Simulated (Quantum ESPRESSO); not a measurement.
## Li2O: electronic free energy of the static lattice less the lowest against volume, fitted and tested on a withheld row

System: Li2O, 2 Li and 1 O in the cell, space group Fm-3m. From the study “Li2O (Fm-3m): the LO frequency by hand”.

Method: DFT LDA, scalar-relativistic, plane waves, GBRV ultrasoft pseudopotentials (Quantum ESPRESSO 7.5). Settings shared by all rows: cutoff 55 Ry, 8×8×8 k-mesh, fixed occupations, SCF threshold 1.00e-12 Ry.

Each row is one run; the cell is scaled evenly and the fractional positions agree within 0.0002.

Results; the value marked ? is withheld (times on 4 MPI ranks of Intel Xeon at 2.60GHz (Ice Lake), shared host):

| volume (Å³/atom) | electronic free energy of the static lattice less the lowest (meV/atom) | time |
| --- | --- | --- |
| 7.1362 | 8.982 | 3 s |
| 7.3639 | ? | 3.9 s |
| 7.5917 | 0.000 | 3.2 s |
| 7.8194 | 1.873 | 3.1 s |
| 8.0472 | 7.200 | 3.2 s |

Q: Fit the rows given and predict the electronic free energy of the static lattice less the lowest at volume = 7.3639 Å³/atom.

**Law.** Energy against volume follows the Birch–Murnaghan form, which is a polynomial in the Eulerian strain: second order (which fixes B′ at 4), a parabola in t = (V/7.5917)^(−2/3) − 1. In symbols, E = c0 + c1 t + c2 t², with electronic free energy of the static lattice less the lowest in meV/atom.

**Fit.** Least squares on 4 rows gives c0 = 0.0022718, c1 = 2.08214 and c2 = 5013.71.

| volume (Å³/atom) | t | computed | fit | computed − fit |
| --- | --- | --- | --- | --- |
| 7.1362 | 0.042113 | 8.982 | 8.9817 | 0.0003 |
| 7.5917 | 0 | 0.000 | 0.0023 | -0.0023 |
| 7.8194 | -0.019509 | 1.873 | 1.8698 | 0.0032 |
| 8.0472 | -0.038101 | 7.200 | 7.2013 | -0.0013 |

The slope vanishes at t = -2.08e-4, so the minimum lies at V = 7.5917 × (1 + t)^(−3/2) = 7.594 Å³/atom. There B = V d²E/dV² = (4/9)(1 + t)² (d²E/dt²) / V = 94 GPa.

**Prediction.** At volume = 7.3639 Å³/atom, t = 0.020518, so the law predicts 2.1558 meV/atom. The computed value is 2.151 meV/atom, 0.0048 below the prediction. The row lies between fitted rows, so this is an interpolation.

[Hosts, paths, dates, database ids (printed as entryN), source tags and the programs' standing remarks are cut or masked in the printed files.]
